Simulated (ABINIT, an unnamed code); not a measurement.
# Quasiparticle gap of SnS2 (P-3m1) in ABINIT, part 3 of 3

Wanted: ground state, empty states, screening and self-energy for SnS2 (P-3m1).

ABINIT 10.8.3; PBE and many-body steps on it, plane waves. Known limits of the many-body steps: not at the basis limit; no spin-orbit coupling; coarse k mesh.

So far. Step 4 (Empty states on the mesh, 3×3×2 mesh, 460 bands): On this mesh the gap is 1.876 eV. The earlier step found 1.448 eV, so this mesh misses an edge. Step 5 (Screening, 3×3×2 mesh, 452 bands, screening to 272.1 eV): Local fields lower ε∞ by 14 %. On a Γ-centred mesh this coarse the value itself is usually too large, while a short band sum pulls it down.

**6. Self-energy, 3×3×2 mesh, 452 bands, screening to 272.1 eV**

The self-energy is evaluated for the states that the input lists, and the levels follow from it, in one-shot runs by the linearised quasiparticle equation.

This step: G0W0 on PBE, plane waves, norm-conserving pseudopotentials.

run.abi reads:

```
acell 3*1.0 Angstrom
rprim 
  3.645599877581 0.000000028408 0.000000000000
  -1.822799963392 3.157182091815 0.000000000000
  0.000000000000 0.000000000000 5.893400000000
ntypat 2
znucl 50 16
natom 3
typat 1 2 2
xred 
  -0.000000000000 0.000000000000 0.000000000000
  0.333333333333 0.666666666667 0.252241545298
  0.666666666667 0.333333333333 0.747758454702
pp_dirpath "pseudos"
pseudos "Sn.upf, S.upf"
ecut 38
ngkpt 3 3 2
nshiftk 1
shiftk 0 0 0
kptopt 1
chksymbreak 0
istwfk *1
occopt 1
irdwfk 1
optdriver 4
nband 452
gwcalctyp 0
ecutsigx 38
symsigma 1
nkptgw 2
kptgw 
  0.0000000000 0.0000000000 0.0000000000
  0.3333333333 0.0000000000 0.5000000000
bdgw 
  15 19
  16 19
ecuteps 10
irdscr 1
ppmodel 1
indata_prefix "in"
outdata_prefix "out"
tmpdata_prefix "tmp"
```

Run with:

```console
$ OMP_NUM_THREADS=1 mpirun -n 8 abinit run.abi > log
```

Numbers of over 12 decimals in the logs are rounded to 6 here.

Log:

```text
.Version 10.8.3 of ABINIT. v10.8.2 released Aug 2026.

 Symmetries : space group P-3 m 1 (#164); Bravais hP (primitive hexag.)
[... echo of the input left out ...]
== DATASET  1 ==================================================================
-   mpi_nproc: 8, omp_nthreads: 1 (-1 if OMP is not activated)

--- !DatasetInfo
iteration_state: {dtset: 1, }
dimensions: {natom: 3, nkpt: 6, mband: 452, nsppol: 1, nspinor: 1, nspden: 1, mpw: 5179, }
cutoff_energies: {ecut:  38.0, pawecutdg:  -1.0, }
electrons: {nelect:   3.40000000E+01, charge:   0.00000000E+00, occopt:   1.00000000E+00, tsmear:   1.00000000E-02, }

 SIGMA: Calculation of the GW corrections

 Based on a program developped by R.W. Godby, V. Olevano, G. Onida, and L. Reining.
 Incorporated in ABINIT by V. Olevano, G.-M. Rignanese, and M. Torrent.
.Using double precision arithmetic ; gwpc =  8

[... cell and pseudopotentials left out ...]
--------------------------------------------------------------------------------

 ==== K-mesh for the wavefunctions ====
 Number of points in the irreducible wedge :     6
[... list of points left out ...]
 Together with 12 symmetry operations and time-reversal symmetry
 yields    18 points in the full Brillouin Zone.

 ==== Q-mesh for screening function ====
 Number of points in the irreducible wedge :     6
[... list of points left out ...]
 Together with 12 symmetry operations and time-reversal symmetry
 yields    18 points in the full Brillouin Zone.

 vcoul_init : cutoff-mode = AUXILIARY_FUNCTION
 q-points for optical limit:   1
     1)      0.000010    0.000020    0.000030
 setmesh: FFT mesh size selected  =    36x   36x   64
          total number of points  =        82944

 Number of electrons calculated from density =   34.0000; Expected =   34.0000
 average of density, n =  0.074276
 r_s =    1.4758
 omega_plasma =   26.2893 [eV]

 === KS Band Gaps ===
  >>>> For spin  1
   Minimum direct gap =   1.9251 [eV], located at k-point      :   0.0000  0.0000  0.0000
   Fundamental gap    =   1.8758 [eV], Top of valence bands at :   0.0000  0.0000  0.0000
                                       Bottom of conduction at :   0.3333  0.0000  0.5000
 SIGMA fundamental parameters:
 PLASMON POLE MODEL  1
 number of plane-waves for SigmaX                 5179
 number of plane-waves for SigmaC and W            687
 number of plane-waves for wavefunctions          5179
 number of bands                                   452
 number of independent spin polarizations            1
 number of spinorial components                      1
 number of k-points in IBZ                           6
 number of q-points in IBZ                           6
 number of symmetry operations                      12
 number of k-points in BZ                           18
 number of q-points in BZ                           18
 number of frequencies for dSigma/dE                 9
 frequency step for dSigma/dE [eV]                0.25
 number of omega for Sigma on real axis              0
 max omega for Sigma on real axis  [eV]           0.00
 zcut for avoiding poles [eV]                     0.10

 EPSILON^-1 parameters (SCR file):
 dimension of the eps^-1 matrix on file            687
 dimension of the eps^-1 matrix used               687
 number of plane-waves for wavefunctions          5179
 number of bands                                   452
 number of q-points in IBZ                           6
 number of frequencies                               2
 number of real frequencies                          1
 number of imag frequencies                          1

 matrix elements of self-energy operator (all in [eV])

 Perturbative Calculation

--- !SelfEnergy_ee
iteration_state: {dtset: 1, }
kpoint     : [   0.000,    0.000,    0.000, ]
spin       : 1
KS_gap     :    1.925
QP_gap     :    2.838
Delta_QP_KS:    0.913
data: !SigmaeeData |
     Band     E0 <VxcDFT>   SigX SigC(E0)      Z dSigC/dE  Sig(E)    E-E0       E
       15   4.422 -13.639 -16.287   1.739   0.768  -0.303 -14.336  -0.698   3.725
       16   4.422 -13.639 -16.287   1.739   0.768  -0.303 -14.336  -0.698   3.725
       17   4.746 -13.501 -16.067   1.608   0.770  -0.299 -14.239  -0.738   4.008
       18   6.671 -13.073  -8.875  -3.978   0.794  -0.259 -12.898   0.175   6.846
       19   8.465 -10.906  -6.206  -4.492   0.806  -0.241 -10.738   0.168   8.633

--- !SelfEnergy_ee
iteration_state: {dtset: 1, }
kpoint     : [   0.333,    0.000,    0.500, ]
spin       : 1
KS_gap     :    2.378
QP_gap     :    3.263
Delta_QP_KS:    0.884
data: !SigmaeeData |
     Band     E0 <VxcDFT>   SigX SigC(E0)      Z dSigC/dE  Sig(E)    E-E0       E
       16   3.697 -12.715 -15.587   1.880   0.771  -0.297 -13.480  -0.764   2.932
       17   4.244 -13.340 -16.039   1.765   0.768  -0.302 -14.057  -0.717   3.527
       18   6.622 -12.867  -8.977  -3.679   0.792  -0.262 -12.700   0.167   6.789
       19   9.731 -11.008  -6.283  -4.553   0.801  -0.249 -10.871   0.138   9.869

== END DATASET(S) ==============================================================
================================================================================

 -outvars: echo values of variables after computation  --------
           etotal      0.0000000000E+00
            nband         452
             nkpt           6
          spgroup         164
 [... the other variables as echoed above ...]

 Calculation completed.
```

This step gave:

| Property | Result |
| --- | --- |
| G0W0 gap on the points computed | 2.781 eV |
| starting gap on the mesh | 1.876 eV |
| k of the valence top | 0, 0, 0 |
| k of the conduction bottom | 0.3333, 0, 0.5 |
| Z at the valence top | 0.77 |
| Z at the conduction bottom | 0.792 |
| least direct G0W0 gap on the computed points | 2.838 eV |

The gap on the mesh goes from 1.88 eV to 2.78 eV, a correction of +0.91 eV. The start differs from the 1.45 eV found before because the two sample other k points.

Limits: finite bands, cutoff and mesh; no spin-orbit coupling; coarse k mesh. v1 is the top filled band, c1 the lowest empty one. The levels before and after the correction (eV, zero at the valence-band top of each column):

```tsv
	conduction bottom	valence top
Kohn-Sham	1.88	0.00
G0W0	2.78	0.00
```

```tsv
	level	energy (eV)
Kohn-Sham	Γ v3-v2	-0.324
Kohn-Sham	Γ v1	0.000
Kohn-Sham	Γ c1	1.925
Kohn-Sham	Γ c2	3.719
Kohn-Sham	(0.333 0 0.5) v2	-1.049
Kohn-Sham	(0.333 0 0.5) v1	-0.502
Kohn-Sham	(0.333 0 0.5) c1	1.876
Kohn-Sham	(0.333 0 0.5) c2	4.985
G0W0	Γ v3-v2	-0.283
G0W0	Γ v1	0.000
G0W0	Γ c1	2.838
G0W0	Γ c2	4.625
G0W0	(0.333 0 0.5) v2	-1.076
G0W0	(0.333 0 0.5) v1	-0.481
G0W0	(0.333 0 0.5) c1	2.781
G0W0	(0.333 0 0.5) c2	5.861
```

**8. Results**

| Property | Result |
| --- | --- |
| PBE gap | 1.38 eV, indirect |
| G0W0 gap on the mesh | 2.78 eV |
| G0W0 gap over the zone (rigid shift) | 2.28 eV |
| GW settings | 3×3×2 mesh, 452 bands, screening to 272.1 eV, Godby-Needs plasmon pole |
| known limits | not at the basis limit; no spin-orbit coupling; coarse k mesh |

G0W0 moves the gap on the mesh from 1.88 eV to 2.78 eV (+0.91 eV), with Z of 0.77 and 0.79 at the edges. The mesh misses the band edges by 0.50 eV in all; a rigid shift gives 2.28 eV for the zone. Local fields lower the RPA ε∞ on this mesh from 13.26 to 11.39; a Γ-centred mesh this coarse tends to raise both, most where the direct gap is narrow, while a short band sum lowers them. Only 2 of the mesh's irreducible points were corrected, so a valley elsewhere could overtake. Bands and cutoff are finite, so the gap is not at the basis limit. The miss can reach some tenths of an eV and take either sign; the mesh is an error of its own. In the G0W0 run levels were corrected at 2 k points alone, so a gap called «on the mesh» is the least over those, and an edge elsewhere would be missed. A denser mesh or path gives a starting gap of 1.38 eV: the GW mesh misses a band edge, so its gaps are not the fundamental one. The 3×3×2 mesh is coarse for this cell, which bears on the long-range parts of exchange and screening. The many-body steps are scalar-relativistic: spin-orbit coupling is not in them.

[Paths, hosts, dates, memory and timing lines, banners, echoed tables and standing remarks are left out of the program output.]

[Logs are printed without paths, hosts, clocks, repeated set-up lines and the standing remarks that a program may print on its own settings, such as how far it seeks lower states.]

[Runs of the session that timed out or met a known fault of the program may be left out.]

[Hosts, paths, dates, database ids (printed as entryN), source tags and the programs' standing remarks are cut or masked in the printed files.]

[G0W0 gaps are taken among the corrected bands and points alone; a level outside them can change the order at an edge.]

[Where the unnamed code stands beside ABINIT at settings called matched, ABINIT's density can come from a denser mesh and the files from another edition; pairs whose starting gaps differed by over 0.03 eV were left out, so agreement reads better than it is.]
